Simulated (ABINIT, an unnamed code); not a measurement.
**CsPbF3 (Pm-3m): G0W0 on several meshes in ABINIT**

Wanted: mesh dependence and cost of G0W0 for CsPbF3 (Pm-3m).

Program: ABINIT 10.8.3. Level of theory: PBEsol and many-body steps on it, plane waves. Results are calculated unless marked as measured.

This is a report of a sequence of runs, with most program output left out.

## Step 1: Set-up

The structure is cubic, space group Pm-3m (No. 221). The conventional cell has a = 4.775 Å, b = 4.775 Å, c = 4.775 Å, α = 90.00°, β = 90.00°, γ = 90.00°. Cs has 12 F at 3.38 Å nearest. Nearest to Pb lie 6 F at 2.39 Å. Nearest to F lie 2 Pb at 2.39 Å and 4 Cs at 3.38 Å. Farther neighbours and most contacts between anions are not listed.

Coordinates:

```cif
data_structure
_symmetry_space_group_name_H-M 'Pm-3m'
_symmetry_Int_Tables_number 221
_cell_length_a 4.7748
_cell_length_b 4.7748
_cell_length_c 4.7748
_cell_angle_alpha 90.000
_cell_angle_beta 90.000
_cell_angle_gamma 90.000
_cell_volume 108.86
loop_
_atom_site_label
_atom_site_type_symbol
_atom_site_symmetry_multiplicity
_atom_site_Wyckoff_symbol
_atom_site_fract_x
_atom_site_fract_y
_atom_site_fract_z
_atom_site_occupancy
Cs1 Cs 1 b 0.50000 0.50000 0.50000 1
Pb1 Pb 1 a 0.00000 0.00000 0.00000 1
F1 F 3 d 0.50000 0.00000 0.00000 1
```

The cell and positions come from the Crystallography Open Database and are kept as given unless a step says otherwise. Spin-orbit coupling is left out unless a step names it.

## Step 2: Empty states on the mesh, 2×2×2 mesh, 216 bands

This step: ABINIT 10.8.3; DFT, PBEsol, plane waves, norm-conserving pseudopotentials.

The sums over transitions need many empty states on a uniform mesh; this step solves for them.

run.abi reads:

```
acell 3*1.0 Angstrom
rprim 
  4.774800000000 0.000000000000 0.000000000000
  0.000000000000 4.774800000000 0.000000000000
  0.000000000000 0.000000000000 4.774800000000
ntypat 3
znucl 55 82 9
natom 5
typat 1 2 3 3 3
xred 
  0.500000000000 0.500000000000 0.500000000000
  0.000000000000 0.000000000000 0.000000000000
  0.500000000000 0.000000000000 0.000000000000
  0.000000000000 0.500000000000 0.000000000000
  0.000000000000 0.000000000000 0.500000000000
pp_dirpath "pseudos"
pseudos "Cs.upf, Pb.upf, F.upf"
ecut 36
ngkpt 2 2 2
nshiftk 1
shiftk 0 0 0
kptopt 1
chksymbreak 0
iscf -2
irdden 1
istwfk *1
nband 216
nbdbuf 18
tolwfr 1e-09
nstep 60
prtvol 0
indata_prefix "in"
outdata_prefix "out"
tmpdata_prefix "tmp"
```

Command:

```bash
OMP_NUM_THREADS=1 mpirun -n 4 abinit run.abi > log
```

The job ended after 76 s (4 MPI ranks of Arm Neoverse V2, shared host; peak memory 0.48 GiB; 5.1 min of CPU time).

This step gave:

```
gap                                                           : 2.530 eV
k of the valence top                                          : 0.5, 0.5, 0.5
k of the conduction bottom                                    : 0.5, 0.5, 0.5
least direct gap                                              : 2.530 eV
k points computed                                             : 4
lowest point of the top converged band, above the valence top : 72.4351 eV
```

On this mesh the gap is 2.530 eV.

The density comes from a self-consistent run that is not shown.

## Step 3: Screening, 2×2×2 mesh, 94 bands, screening to 114.3 eV

The RPA dielectric matrix is built and inverted for each q.

This step: RPA screening on PBEsol, plane waves, norm-conserving pseudopotentials.

Edit run.abi of step 2 so:

```diff
@@ -23,10 +23,11 @@
 chksymbreak 0
-iscf -2
-irdden 1
 istwfk *1
-nband 216
-nbdbuf 18
-tolwfr 1e-09
-nstep 60
-prtvol 0
+occopt 1
+irdwfk 1
+optdriver 3
+nband 94
+ecuteps 4.2
+inclvkb 2
+awtr 1
+symchi 1
 indata_prefix "in"
```

Run time: 16 s. Hardware: 4 MPI ranks; peak memory 1.1 GiB; 63 s of CPU time.

This step gave:

| Property | Result |
| --- | --- |
| ε∞ with local fields, on this mesh, along the program's q direction | 4.446 |
| the same without local fields | 5.151 |
| plasma frequency | 23.61 eV |
| plane waves in the screening matrix | 305 |

Local fields lower ε∞ by 14 %. On a Γ-centred mesh this coarse the value itself is usually too large, while a short band sum pulls it down.

## Step 4: 2×2×2

The self-energy is evaluated for the states that the input lists, and the levels follow from it, in one-shot runs by the linearised quasiparticle equation.

This step: G0W0 on PBEsol, plane waves, norm-conserving pseudopotentials.

Edit run.abi of step 3 so:

```diff
@@ -26,8 +26,17 @@
 irdwfk 1
-optdriver 3
+optdriver 4
 nband 94
+gwcalctyp 0
+ecutsigx 36
+symsigma 1
+nkptgw 2
+kptgw 
+  0.5000000000 0.5000000000 0.5000000000
+  0.0000000000 0.0000000000 0.0000000000
+bdgw 
+  19 25
+  20 25
 ecuteps 4.2
-inclvkb 2
-awtr 1
-symchi 1
+irdscr 1
+ppmodel 1
 indata_prefix "in"
```

Elapsed: 8.8 s, on 4 MPI ranks; peak memory 0.9 GiB.

This step gave:

```yaml
g0w0_gap_on_the_points_computed: 4.114 eV
starting_gap_on_the_mesh: 2.530 eV
k_of_the_valence_top: 0.5, 0.5, 0.5
k_of_the_conduction_bottom: 0.5, 0.5, 0.5
z_at_the_valence_top: 0.796
z_at_the_conduction_bottom: 0.85
least_direct_g0w0_gap_on_the_computed_points: 4.114 eV
```

The gap on the mesh goes from 2.53 eV to 4.11 eV, a correction of +1.58 eV.

## Step 5: Empty states on the mesh, 4×4×4 mesh, 102 bands

This step: DFT, PBEsol, plane waves, norm-conserving pseudopotentials.

Edit run.abi of step 4 so:

```diff
@@ -18,3 +18,3 @@
 ecut 36
-ngkpt 2 2 2
+ngkpt 4 4 4
 nshiftk 1
@@ -23,20 +23,10 @@
 chksymbreak 0
+iscf -2
+irdden 1
 istwfk *1
-occopt 1
-irdwfk 1
-optdriver 4
-nband 94
-gwcalctyp 0
-ecutsigx 36
-symsigma 1
-nkptgw 2
-kptgw 
-  0.5000000000 0.5000000000 0.5000000000
-  0.0000000000 0.0000000000 0.0000000000
-bdgw 
-  19 25
-  20 25
-ecuteps 4.2
-irdscr 1
-ppmodel 1
+nband 102
+nbdbuf 8
+tolwfr 1e-09
+nstep 60
+prtvol 0
 indata_prefix "in"
```

Elapsed: 66 s, on 4 MPI ranks; peak memory 0.44 GiB; 4.4 min of CPU time.

Numbers from this step:

- gap: 2.530 eV
- k of the valence top: 0.5, 0.5, 0.5
- k of the conduction bottom: 0.5, 0.5, 0.5
- least direct gap: 2.530 eV
- k points computed: 10
- lowest point of the top converged band, above the valence top: 34.83 eV

On this mesh the gap is 2.530 eV.

## Step 6: Screening, 4×4×4 mesh, 94 bands, screening to 114.3 eV

This step: RPA screening on PBEsol, plane waves, norm-conserving pseudopotentials.

Edit run.abi of step 5 so:

```diff
@@ -23,10 +23,11 @@
 chksymbreak 0
-iscf -2
-irdden 1
 istwfk *1
-nband 102
-nbdbuf 8
-tolwfr 1e-09
-nstep 60
-prtvol 0
+occopt 1
+irdwfk 1
+optdriver 3
+nband 94
+ecuteps 4.2
+inclvkb 2
+awtr 1
+symchi 1
 indata_prefix "in"
```

Wall time 96 s (4 MPI ranks); peak memory 2 GiB; 6.4 min of CPU time.

Numbers from this step:

```
ε∞ with local fields, on this mesh, along the program's q direction : 3.164
the same without local fields                                       : 3.638
plasma frequency                                                    : 23.61 eV
plane waves in the screening matrix                                 : 305
```

## Step 7: 4×4×4

This step: G0W0 on PBEsol, plane waves, norm-conserving pseudopotentials.

Edit run.abi of step 6 so:

```diff
@@ -26,8 +26,17 @@
 irdwfk 1
-optdriver 3
+optdriver 4
 nband 94
+gwcalctyp 0
+ecutsigx 36
+symsigma 1
+nkptgw 2
+kptgw 
+  0.5000000000 0.5000000000 0.5000000000
+  0.0000000000 0.0000000000 0.0000000000
+bdgw 
+  19 25
+  20 25
 ecuteps 4.2
-inclvkb 2
-awtr 1
-symchi 1
+irdscr 1
+ppmodel 1
 indata_prefix "in"
```

Wall time 17 s (4 MPI ranks); peak memory 1.6 GiB; 67 s of CPU time.

This step gave:

```yaml
g0w0_gap_on_the_points_computed: 4.156 eV
starting_gap_on_the_mesh: 2.530 eV
k_of_the_valence_top: 0.5, 0.5, 0.5
k_of_the_conduction_bottom: 0.5, 0.5, 0.5
z_at_the_valence_top: 0.801
z_at_the_conduction_bottom: 0.858
least_direct_g0w0_gap_on_the_computed_points: 4.156 eV
```

Against G0W0 in ABINIT (2×2×2 mesh, 94 bands, screening to 114.3 eV, Godby-Needs plasmon pole), the gap moves by +0.042 eV.

## Step 8: Side by side

Times are wall times on 4 MPI ranks of Arm Neoverse V2, shared host, good to a factor of about two. A run's time includes the screening step that it read.

| run | mesh | bands | screening cutoff (eV) | DFT gap (eV) | gap on the mesh (eV) | direct (eV) | ε∞ used | time |
| --- | --- | --- | --- | --- | --- | --- | --- | --- |
| 2×2×2 | 2×2×2 | 94 | 114.3 | 2.530 | 4.114 | 4.114 | 4.45 | 25 s |
| 4×4×4 | 4×4×4 | 94 | 114.3 | 2.530 | 4.156 | 4.156 | 3.16 | 1.9 min |

## Step 9: Outcome

- 2×2×2: 4.114 eV
- 4×4×4: 4.156 eV
- known limits: not at the basis limit; exchange with frozen shells missing; no spin-orbit coupling; coarse k mesh

What this shows: 4×4×4: +0.042 eV against 2×2×2. Bands and cutoff are finite, so the gap is not at the basis limit. The miss can reach some tenths of an eV and take either sign; the mesh is an error of its own. In the G0W0 runs levels were corrected at 2 k points alone, so a gap called «on the mesh» is the least over those, and an edge elsewhere would be missed. The 2×2×2 mesh is coarse for this cell, which bears on the long-range parts of exchange and screening. Where an edge is built on 6p states of lead, bismuth or thallium, scalar-relativistic gaps usually stand too wide, by a few tenths to over one eV. This is the ideal cubic cell; many perovskites, halides above all, are cubic only on average, and local tilts or off-centring can widen the gap. The norm-conserving file of at least one element keeps a d shell over frozen s and p shells of the same row. Exchange with those shells is missing from the self-energy, an error of 0.3 to 0.9 eV in cases checked, whose sign depends on which edge lies on those atoms. The many-body steps are scalar-relativistic: spin-orbit coupling is not in them.

[Paths, hosts, dates, memory and timing lines, banners, echoed tables and standing remarks are left out of the program output.]

[Logs are printed without paths, hosts, clocks, repeated set-up lines and the standing remarks that a program may print on its own settings, such as how far it seeks lower states.]

[Runs of the session that timed out or met a known fault of the program may be left out.]

[Hosts, paths, dates, database ids (printed as entryN), source tags and the programs' standing remarks are cut or masked in the printed files.]

[G0W0 gaps are taken among the corrected bands and points alone; a level outside them can change the order at an edge.]

[Where the unnamed code stands beside ABINIT at settings called matched, ABINIT's density can come from a denser mesh and the files from another edition; pairs whose starting gaps differed by over 0.03 eV were left out, so agreement reads better than it is.]
